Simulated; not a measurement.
# Ir (Fm-3m) as a conductor: channels at the Fermi level, part 3 of 4

Wanted: the ballistic conductance of Ir (Fm-3m) along low-index directions, as a figure of merit for narrow wires.

unnamed code; plane-wave DFT, PBE, PAW files; ballistic transport by layer matching (Landauer), zero bias.

So far, lead conductance per cell (G₀): step 3 (current along the normal of (100)) 1.94.

### Step 6. Current along the normal of (210)

The cell is set up so that its first two vectors span the (210) plane. A perfect crystal passes every channel, so the count of right-moving states at the Fermi level is the result.

System of this step: Ir. It takes space group Fm-3m (No. 225, cubic). Conventional cell: a = 3.831 Å, b = 3.831 Å, c = 3.831 Å, α = 90.00°, β = 90.00°, γ = 90.00°. Nearest to Ir lie 12 Ir at 2.71 Å. built on the (2 1 0) plane.

Contents of input.yaml:

```yaml
crystal:
  lattice:
    - [4.6922425513, 0.0, 0.0]
    - [1.5640808504, 3.4973911039, 0.0]
    - [1.5640808504, -0.6994782208, 3.4267294542]
  atoms:
    - { symbol: Ir, position: [0.0, 0.0, 0.0] }
    - { symbol: Ir, position: [0.5, 0.75, 0.25] }
    - { symbol: Ir, position: [0.0, 0.5, 0.5] }
    - { symbol: Ir, position: [0.5, 0.25, 0.75] }
hamiltonian:
  xc: pbe
scf:
  occupations: { method: fermi_dirac, width: 0.05 }
kpoints:
  mp_grid: { grid: [10, 12, 12] }
output:
  transmission: { leads: [[0, 0]], kmesh: [24, 28], e_range: [-1.0, 1.0], de: 0.036 }
```

Started as:

```bash
$ dft run input.yaml --threads 2 --pin off --max-ram 4096MiB --backend cpu --events-out ev --progress --plain --runs-dir out
```

Numbers of over 12 decimals in the logs are rounded to 6 here.

What it wrote:

```text
Warning: crystal.symmetry: narrowed to the stabiliser of the k-point mesh — unitary ops 64 → 16; excluded 48 operations that carry a point of the 10×12×12 mesh (shift [0, 0, 0]) off the mesh (the run samples exactly the mesh kpoints.mp_grid names, as under crystal.symmetry.detect: false, and its converged state has the mesh's symmetry, not the crystal's; ε∞, the Born charges and the force constants of a linear response (`dielectric:` by the response, `phonons.method: dfpt`) are averaged over those of the crystal's operations that the state keeps within a tolerance, where `mesh_tensors`, `unaveraged_element` or `gamma_mean_max_change_ev_ang2` stands beside them; [rest of the remark cut]
Engine: dft, aarch64-unknown-linux-gnu
Pseudopotentials: kind: paw
Pseudopotential: Ir, paw, valence charge 17, recommended cutoff 420 eV (normal), Ir.paw
Functional definition: PBE
  parameter kappa = 0.804
  parameter beta = 0.066725
  exchange = pbe_x(kappa = kappa, mu = beta*pi^2/3)
  correlation = pbe_c(beta = beta)
Crystal: 4 atoms, lattice volume = 56.235 Å³
Basis set: ecut = 420 eV, 1065 PW (Γ)
Bands: 41, of which v1, the nominal top of the filled ones, is band 34 counted from 1 (33 counted from 0)
Symmetry: 16 space group operations
k-points: 398 of 1440
Non-local potential: Ir, projectors of the file, l = 0: 3, l = 1: 2, l = 2: 2, l = 3: 1
PAW form: soft (Blöchl's): semilocal exchange-correlation on the pseudo side does not see the compensation charge
PAW one-centre angular grid: Ir, 590 points (default); XC on 64 Gauss nodes
Initial density: superposition of atomic densities (neutral atoms: chi_scale 0, normalization atom), corrected by the library's trained network
Initial wavefunctions: pseudopotential atomic-orbital guess
Functional: x = pbe(κ = 0.804, μ = 0.219515), c = pbe(β = 0.066725)
SCF iter   1: F=—  HF=-47741.187744 eV  |F-HF|=—  |Δ(HF+E_count)|=         —  Δρ=3.99e-3  dr2=1.28e-3  ethr=1.77e-3  ⟨swp⟩=5.9  Hψ=54228  notcnv=0  defer=19
preconditioner: auto → Kerker (q_TF=auto, 2.816 Å⁻¹)  [metal: Δε(μ)=0.008 eV  Ē_g=7.282 eV  σ=0.050 eV  W_gap=0.04  n_scr=14 (ndim 8)  ℏωp=29.7 eV  f_vac=0.000  D(μ)=3.37/eV (n_scr^D=36)]
SCF iter   2: F=—  HF=-47741.192787 eV  |F-HF|=—  |Δ(HF+E_count)|=   5.04e-3  Δρ=2.28e-3  dr2=4.43e-4  ethr=1.88e-6  ⟨swp⟩=3.1  Hψ=36767  notcnv=0  defer=6
SCF iter   3: F=—  HF=-47741.194143 eV  |F-HF|=—  |Δ(HF+E_count)|=   1.36e-3  Δρ=1.40e-4  dr2=4.37e-6  ethr=6.52e-7  ⟨swp⟩=2.0  Hψ=23331  notcnv=0  defer=6
SCF iter   4: F=—  HF=-47741.194125 eV  |F-HF|=—  |Δ(HF+E_count)|=   1.77e-5  Δρ=6.47e-5  dr2=7.49e-7  ethr=6.43e-9  ⟨swp⟩=2.2  Hψ=22314  notcnv=0  defer=6
iter 5 did not close the SCF: its close was put off for the readings that it lacked (scf_convergence_deferred on its scf_iter line)
SCF iter   5: F=-47741.194126 eV  HF=-47741.194126 eV  |F-HF|=1.05e-9  |Δ(HF+E_count)|=   5.73e-7  Δρ=4.69e-6  dr2=4.64e-9  ethr=1.10e-9  ⟨swp⟩=2.0  Hψ=23407  notcnv=0  defer=6
SCF iter   6: F=-47741.194126 eV  HF=-47741.194126 eV  |F-HF|=7.28e-12  |Δ(HF+E_count)|=   2.34e-9  Δρ=8.36e-7  dr2=8.98e-11  ethr=6.82e-12  ⟨swp⟩=1.2  Hψ=48223  notcnv=0
SCF 1 converged in 6 iterations: F = -47741.194126 eV  dr2 = 8.98e-11
[...]
transmission: 204 of 2028 steps passed
transmission: 408 of 2028 steps passed
WARN: the run was ended behind the SCF: a stop after 426 completed steps of the transmission. The result of record stands; what else was asked for is given out only as far as it was finished by then, or is formed of that. The run will not end as completed
SCF converged after 6 iterations
Free energy (F): -47741.194126 eV
Harris-Foulkes:  -47741.194126 eV  (|F-HF|=7.28e-12)
Internal energy: -47741.166256 eV  (E = F + TS)
E sigma→0 (E₀):  -47741.180191 eV
Entropy (-TS):   -0.027870 eV (-6.968 meV/atom)
Fermi energy:    26.023778 eV
--- Per-component energies (eV) ---
  E_band       = -317.597903
  E_kinetic    = 2495.412975
  E_local      = -4225.745765  (includes V_loc(G=0)·N_el)
  E_nonlocal   = 290.492411
  E_hartree    = 1626.290547
  E_xc         = -1073.500064
  E_vxc        = -1202.608796  (∫ρ·V_xc dr)
  E_paw        = -36893.847070  (= ΣΔE_a)
  E_vpaw       = -927.729776  (= ΣTr[D̂ρ^β])
  E_aug_tail   = 0.000212  (compensation charges beyond the density's cutoff)
  E_ewald      = -9960.269502
  E_smearing   = -0.027870  (= −TS)
  E_closure    = 0.000000  (closes the sum)
  Σ components = -47741.194126   (vs F -47741.194126, Δ=0.00e0)
--- Band table (eV; the first three rows and the last of 398) ---
  k-point 0: bands = [... 30 lower, 24.8260, 24.8270, 26.9205, 27.5442, 27.5444, 27.5481, 27.5481, 27.7063, ... 3 higher]
  k-point 1: bands = [... 30 lower, 24.7310, 24.8444, 26.2702, 26.7712, 27.3606, 27.3628, 27.4993, 28.8464, ... 3 higher]
  k-point 2: bands = [... 30 lower, 24.6306, 24.8690, 24.9111, 26.3587, 26.8801, 26.8907, 27.3675, 29.8609, ... 3 higher]
  k-point 397: bands = [... 30 lower, 24.6424, 24.6424, 25.2409, 25.2409, 26.9535, 26.9535, 26.9539, 26.9539, ... 3 higher]
Error: SIGTERM received: cancelled by the caller after 426 completed steps of the transmission, in an analysis behind the self-consistent cycle: that cycle's result was reported, and what else the deck asks for behind it is given out only as far as it was finished by then, or is formed of that: a resume of the run directory makes the rest
```

Elapsed: 25 min, on 2 threads of Arm Neoverse V1, shared host; peak memory 0.77 GiB.

The run was cut off at the time limit after its SCF cycle had converged; no result of it is taken.

The program's message: “Error: SIGTERM received: cancelled by the caller after 426 completed steps of the transmission, in an analysis behind the self-consistent cycle: that cycle's result was reported, and what else the dec …”

### Step 7. Current along the normal of (211)

The cell is set up so that its first two vectors span the (211) plane. A perfect crystal passes every channel, so the count of right-moving states at the Fermi level is the result.

System of this step: Ir. The structure is cubic, space group Fm-3m (No. 225). Conventional cell: a = 3.831 Å, b = 3.831 Å, c = 3.831 Å, α = 90.00°, β = 90.00°, γ = 90.00°. Nearest to Ir lie 12 Ir at 2.71 Å. built on the (2 1 1) plane.

Contents of input.yaml:

```yaml
crystal:
  lattice:
    - [6.635833054, 0.0, 0.0]
    - [0.0, 2.7090675001, 0.0]
    - [0.0, 0.0, 4.6922425513]
  atoms:
    - { symbol: Ir, position: [0.0, 0.0, 0.0] }
    - { symbol: Ir, position: [0.3333333333, 0.5, 0.1666666667] }
    - { symbol: Ir, position: [0.6666666667, 0.0, 0.3333333333] }
    - { symbol: Ir, position: [0.0, 0.5, 0.5] }
    - { symbol: Ir, position: [0.3333333333, 0.0, 0.6666666667] }
    - { symbol: Ir, position: [0.6666666667, 0.5, 0.8333333333] }
hamiltonian:
  xc: pbe
scf:
  occupations: { method: fermi_dirac, width: 0.05 }
kpoints:
  mp_grid: { grid: [6, 15, 9] }
output:
  transmission: { leads: [[0, 0]], kmesh: [14, 34], e_range: [-1.0, 1.0], de: 0.036 }
```

What it wrote:

```text
Engine: dft, aarch64-unknown-linux-gnu
Pseudopotentials: kind: paw
Pseudopotential: Ir, paw, valence charge 17, recommended cutoff 420 eV (normal), Ir.paw
Functional definition: PBE
  parameter kappa = 0.804
  parameter beta = 0.066725
  exchange = pbe_x(kappa = kappa, mu = beta*pi^2/3)
  correlation = pbe_c(beta = beta)
Crystal: 6 atoms, lattice volume = 84.352 Å³
Basis set: ecut = 420 eV, 1637 PW (Γ)
Bands: 62, of which v1, the nominal top of the filled ones, is band 51 counted from 1 (50 counted from 0)
Symmetry: 24 space group operations
Space group: Fm-3m (ITA 225), of the structure as read, at distance tolerance 4.4e-5 Å
k-points: 224 of 810
Non-local potential: Ir, projectors of the file, l = 0: 3, l = 1: 2, l = 2: 2, l = 3: 1
PAW form: soft (Blöchl's): semilocal exchange-correlation on the pseudo side does not see the compensation charge
PAW one-centre angular grid: Ir, 590 points (default); XC on 64 Gauss nodes
Initial density: superposition of atomic densities (neutral atoms: chi_scale 0, normalization atom), corrected by the library's trained network
Initial wavefunctions: pseudopotential atomic-orbital guess
Functional: x = pbe(κ = 0.804, μ = 0.219515), c = pbe(β = 0.066725)
SCF iter   1: F=—  HF=-71611.786362 eV  |F-HF|=—  |Δ(HF+E_count)|=         —  Δρ=4.07e-3  dr2=2.05e-3  ethr=1.77e-3  ⟨swp⟩=5.9  Hψ=44598  notcnv=0  defer=120
preconditioner: auto → Kerker (q_TF=auto, 2.816 Å⁻¹)  [metal: Δε(μ)=0.004 eV  Ē_g=7.509 eV  σ=0.050 eV  W_gap=0.02  n_scr=26 (ndim 8)  ℏωp=29.7 eV  f_vac=0.000  D(μ)=5.01/eV (n_scr^D=48)]
SCF iter   2: F=—  HF=-71611.793538 eV  |F-HF|=—  |Δ(HF+E_count)|=   7.18e-3  Δρ=2.33e-3  dr2=7.20e-4  ethr=2.01e-6  ⟨swp⟩=3.1  Hψ=30521  notcnv=0  defer=191
SCF iter   3: F=—  HF=-71611.795556 eV  |F-HF|=—  |Δ(HF+E_count)|=   2.02e-3  Δρ=1.54e-4  dr2=8.82e-6  ethr=7.05e-7  ⟨swp⟩=2.0  Hψ=19526  notcnv=0  defer=191
SCF iter   4: F=—  HF=-71611.795517 eV  |F-HF|=—  |Δ(HF+E_count)|=   3.93e-5  Δρ=6.72e-5  dr2=1.56e-6  ethr=8.65e-9  ⟨swp⟩=2.3  Hψ=19001  notcnv=0  defer=191
iter 5 did not close the SCF: its close was put off for the readings that it lacked (scf_convergence_deferred on its scf_iter line)
SCF iter   5: F=-71611.795518 eV  HF=-71611.795518 eV  |F-HF|=1.14e-9  |Δ(HF+E_count)|=   6.21e-7  Δρ=6.00e-6  dr2=1.54e-8  ethr=1.53e-9  ⟨swp⟩=2.0  Hψ=19592  notcnv=0  defer=191
SCF iter   6: F=-71611.795518 eV  HF=-71611.795518 eV  |F-HF|=1.60e-10  |Δ(HF+E_count)|=   2.15e-9  Δρ=1.49e-6  dr2=8.76e-10  ethr=1.51e-11  ⟨swp⟩=4.3  Hψ=44860  notcnv=0
SCF 1 converged in 6 iterations: F = -71611.795518 eV  dr2 = 8.76e-10
[...]
transmission: 180 of 1728 steps passed
WARN: the run was ended behind the SCF: a stop after 264 completed steps of the transmission. The result of record stands; what else was asked for is given out only as far as it was finished by then, or is formed of that. The run will not end as completed
SCF converged after 6 iterations
Free energy (F): -71611.795518 eV
Harris-Foulkes:  -71611.795518 eV  (|F-HF|=1.60e-10)
Internal energy: -71611.753605 eV  (E = F + TS)
E sigma→0 (E₀):  -71611.774561 eV
Entropy (-TS):   -0.041913 eV (-6.985 meV/atom)
Fermi energy:    26.026210 eV
--- Per-component energies (eV) ---
  E_band       = -476.683897
  E_kinetic    = 3742.950677
  E_local      = -6338.120694  (includes V_loc(G=0)·N_el)
  E_nonlocal   = 435.652602
  E_hartree    = 2439.130089
  E_xc         = -1610.234221
  E_vxc        = -1803.893222  (∫ρ·V_xc dr)
  E_paw        = -55340.728123  (= ΣΔE_a)
  E_vpaw       = -1391.534645  (= ΣTr[D̂ρ^β])
  E_aug_tail   = 0.000318  (compensation charges beyond the density's cutoff)
  E_ewald      = -14940.404253
  E_smearing   = -0.041913  (= −TS)
  E_closure    = 0.000000  (closes the sum)
  Σ components = -71611.795518   (vs F -71611.795518, Δ=0.00e0)
--- Band table (eV; the first three rows and the last of 224) ---
  k-point 0: bands = [... 47 lower, 24.8241, 25.8008, 25.8008, 25.8035, 25.8035, 26.9183, 27.0321, 27.0321, ... 7 higher]
  k-point 1: bands = [... 47 lower, 24.8249, 25.4308, 25.7007, 26.1420, 26.3635, 26.6004, 26.7558, 26.8074, ... 7 higher]
  k-point 2: bands = [... 47 lower, 24.8448, 25.0571, 25.3008, 26.0241, 26.2068, 26.3399, 26.4363, 26.4378, ... 7 higher]
  k-point 223: bands = [... 47 lower, 25.4188, 26.8821, 26.9378, 26.9542, 27.1205, 27.1208, 27.1497, 27.1633, ... 7 higher]
Error: SIGTERM received: cancelled by the caller after 264 completed steps of the transmission, in an analysis behind the self-consistent cycle: that cycle's result was reported, and what else the deck asks for behind it is given out only as far as it was finished by then, or is formed of that: a resume of the run directory makes the rest
```

Elapsed: 15 min, on 2 threads; peak memory 0.9 GiB.

The run was cut off at the time limit after its SCF cycle had converged; no result of it is taken.

The program's message: “Error: SIGTERM received: cancelled by the caller after 264 completed steps of the transmission, in an analysis behind the self-consistent cycle: that cycle's result was reported, and what else the dec …”

### Step 8. Figures of merit

This step: plane-wave DFT, PBE, PAW files; ballistic transport by layer matching (Landauer), zero bias; Drude sums at 300 K from the states by energy.

This step gave:

```
neutral level                                   : -0.04725 eV from the run's Fermi level
DOS at the Fermi level                          : 0.8880 states/eV a cell
DOS at the Fermi level per atom                 : 0.8880 states/eV an atom
plasma energies                                 : 10.73, 10.73, 10.73 eV
r.m.s. Fermi speed                              : 835463 m/s
resistivity × relaxation time, principal values : 4.25e-22, 4.25e-22, 4.25e-22 Ω m s
resistivity × relaxation time                   : 4.25e-22 Ω m s
```

Conductivity over relaxation time, 300 K, Cartesian axes of the cell (S/(m s)):

```
2354460000000000131072                      0                      0
                     0 2354460000000000131072                      0
                     0                      0 2354460000000000131072
```

Table of density of states, thermal kernel of 300 K by energy, zero at the neutral level; read off at these points:

```
energy (eV)  density of states, thermal kernel of 300 K (states/eV a cell)
      -1.50                                                           1.05
      -1.35                                                          0.905
      -1.20                                                          0.944
      -1.15                                                          0.966
      -1.05                                                          0.926
      -0.95                                                          0.892
      -0.80                                                          0.856
      -0.65                                                          0.838
      -0.50                                                          0.832
      -0.35                                                          0.836
      -0.20                                                          0.850
      -0.05                                                          0.876
       0.00                                                          0.888
       0.05                                                          0.902
       0.20                                                          0.959
       0.35                                                           1.05
       0.50                                                           1.23
       0.65                                                           1.50
       0.80                                                           1.53
       0.95                                                           1.39
       1.05                                                           1.14
       1.20                                                          0.860
       1.35                                                          0.679
       1.50                                                          0.524
```

Squared plasma energy, xx = yy = zz against chemical potential, zero at the neutral level:

```
chemical potential (eV)  squared plasma energy, xx = yy = zz (eV²)
                  -1.50                                        109
                  -1.40                                        108
                  -1.30                                        106
                  -1.20                                        106
                  -1.10                                        106
                  -1.00                                        106
                  -0.90                                        106
                  -0.80                                        106
                  -0.65                                        108
                  -0.55                                        109
                  -0.45                                        110
                  -0.35                                        111
                  -0.25                                        112
                  -0.15                                        113
                  -0.05                                        115
                   0.00                                        115
                   0.05                                        116
                   0.15                                        117
                   0.25                                        117
                   0.35                                        118
                   0.45                                        118
                   0.55                                        117
                   0.65                                        115
                   0.80                                        108
                   0.90                                       98.9
                   1.00                                       90.2
                   1.10                                       84.5
                   1.20                                       81.4
                   1.30                                       79.9
                   1.40                                       78.6
                   1.50                                       76.7
```

The last column is rho x lambda for a spherical Fermi surface alone. Sharvin, by row:

```
   run  G per area (S/m²)  0.75 / (G per area) (Ω m²)
hkl100            2.05e15                    3.65e-16
hkl110            2.05e15                    3.66e-16
hkl111            1.89e15                    3.96e-16
```

### Step 9. Transmission mesh of span 20 Å

This rung of the mesh ladder takes 10×10 points.

This step: plane-wave DFT, PBE, PAW files; ballistic transport by layer matching (Landauer), zero bias.

System of this step: Ir. The structure is cubic, space group Fm-3m (No. 225). The conventional cell has a = 3.831 Å, b = 3.831 Å, c = 3.831 Å, α = 90.00°, β = 90.00°, γ = 90.00°. Ir has 12 Ir at 2.71 Å nearest. built on the (1 1 1) plane.

Contents of input.yaml:

```yaml
crystal:
  lattice:
    - [2.7090675001, 0.0, 0.0]
    - [-1.35453375, 2.3461212756, 0.0]
    - [0.0, 0.0, 6.635833054]
  atoms:
    - { symbol: Ir, position: [0.0, 0.0, 0.0] }
    - { symbol: Ir, position: [0.3333333333, 0.6666666667, 0.3333333333] }
    - { symbol: Ir, position: [0.6666666667, 0.3333333333, 0.6666666667] }
hamiltonian:
  xc: pbe
scf:
  occupations: { method: fermi_dirac, width: 0.05 }
kpoints:
  mp_grid: { grid: [17, 17, 6] }
output:
  transmission:
    leads: [[0, 0]]
    kmesh: [10, 10]
    e_range: [-0.27, 0.27]
    de: 0.036
```

What it wrote:

```text
[...]
Crystal: 3 atoms, lattice volume = 42.176 Å³
Basis set: ecut = 420 eV, 845 PW (Γ)
Bands: 31, of which v1, the nominal top of the filled ones, is band 26 counted from 1 (25 counted from 0)
Symmetry: 36 space group operations
[...]
k-points: 180 of 1734
[...]
SCF iter   1: F=—  HF=-35805.892626 eV  |F-HF|=—  |Δ(HF+E_count)|=         —  Δρ=4.28e-3  dr2=1.40e-3  ethr=1.77e-3  ⟨swp⟩=5.4  Hψ=19011  notcnv=0
[...]
SCF iter   6: F=-35805.897216 eV  HF=-35805.897216 eV  |F-HF|=5.82e-11  |Δ(HF+E_count)|=   2.84e-9  Δρ=1.48e-6  dr2=3.45e-10  ethr=2.24e-11  ⟨swp⟩=1.2  Hψ=15957  notcnv=0
SCF 1 converged in 6 iterations: F = -35805.897216 eV  dr2 = 3.45e-10
[...]
transmission: 24 of 168 steps passed
transmission: 36 of 168 steps passed
[...]
transmission: 168 of 168 steps passed
SCF converged after 6 iterations
Free energy (F): -35805.897216 eV
[...]
Internal energy: -35805.878569 eV  (E = F + TS)
E sigma→0 (E₀):  -35805.887892 eV
Entropy (-TS):   -0.018646 eV (-6.215 meV/atom)
Fermi energy:    25.986594 eV
[...]
--- Band table (eV; the first three rows and the last of 180) ---
  k-point 0: bands = [... 22 lower, 22.4861, 22.4861, 24.8230, 24.8230, 25.7972, 25.7972, 25.7972, 25.7972, ... 1 higher]
  k-point 1: bands = [... 22 lower, 22.4939, 23.6039, 24.7823, 24.7823, 25.2310, 25.2310, 26.3657, 26.3657, ... 1 higher]
  k-point 2: bands = [... 22 lower, 22.5771, 24.6932, 24.6932, 24.7236, 24.8175, 24.8175, 26.7894, 26.7894, ... 1 higher]
  k-point 179: bands = [... 22 lower, 24.2636, 24.2636, 26.5929, 26.7557, 26.7557, 32.1390, 32.3259, 32.3259, ... 1 higher]
--- Transmission ---
  basis      : 55 plane waves across, 12 finite elements along
  points     : 14, standing for a mesh of 10 x 10
[...]
crystal 0  : Ir3, at the sites [0, 0], period 6.6358 Å: whole cells are its period
[...]
filled         : 85.8 meV under the level at which it is neutral
    channels       : 1.460000e0 a spin
[...]
slowest decay  : 0.1165 /Å at (0.4000, 0.2000)
```

Elapsed: 17 s, on 2 threads; peak memory 0.41 GiB.

The run finished with changed settings (output.transmission.kmesh = [10, 10]); it serves as a test.

(Part 3 of 4 ends here.)

[Logs are printed without paths, hosts, clocks, repeated set-up lines and the standing remarks that a program may print on its own settings, such as how far it seeks lower states.]

[Hosts, paths, dates, database ids (printed as entryN), source tags and the programs' standing remarks are cut or masked in the printed files.]
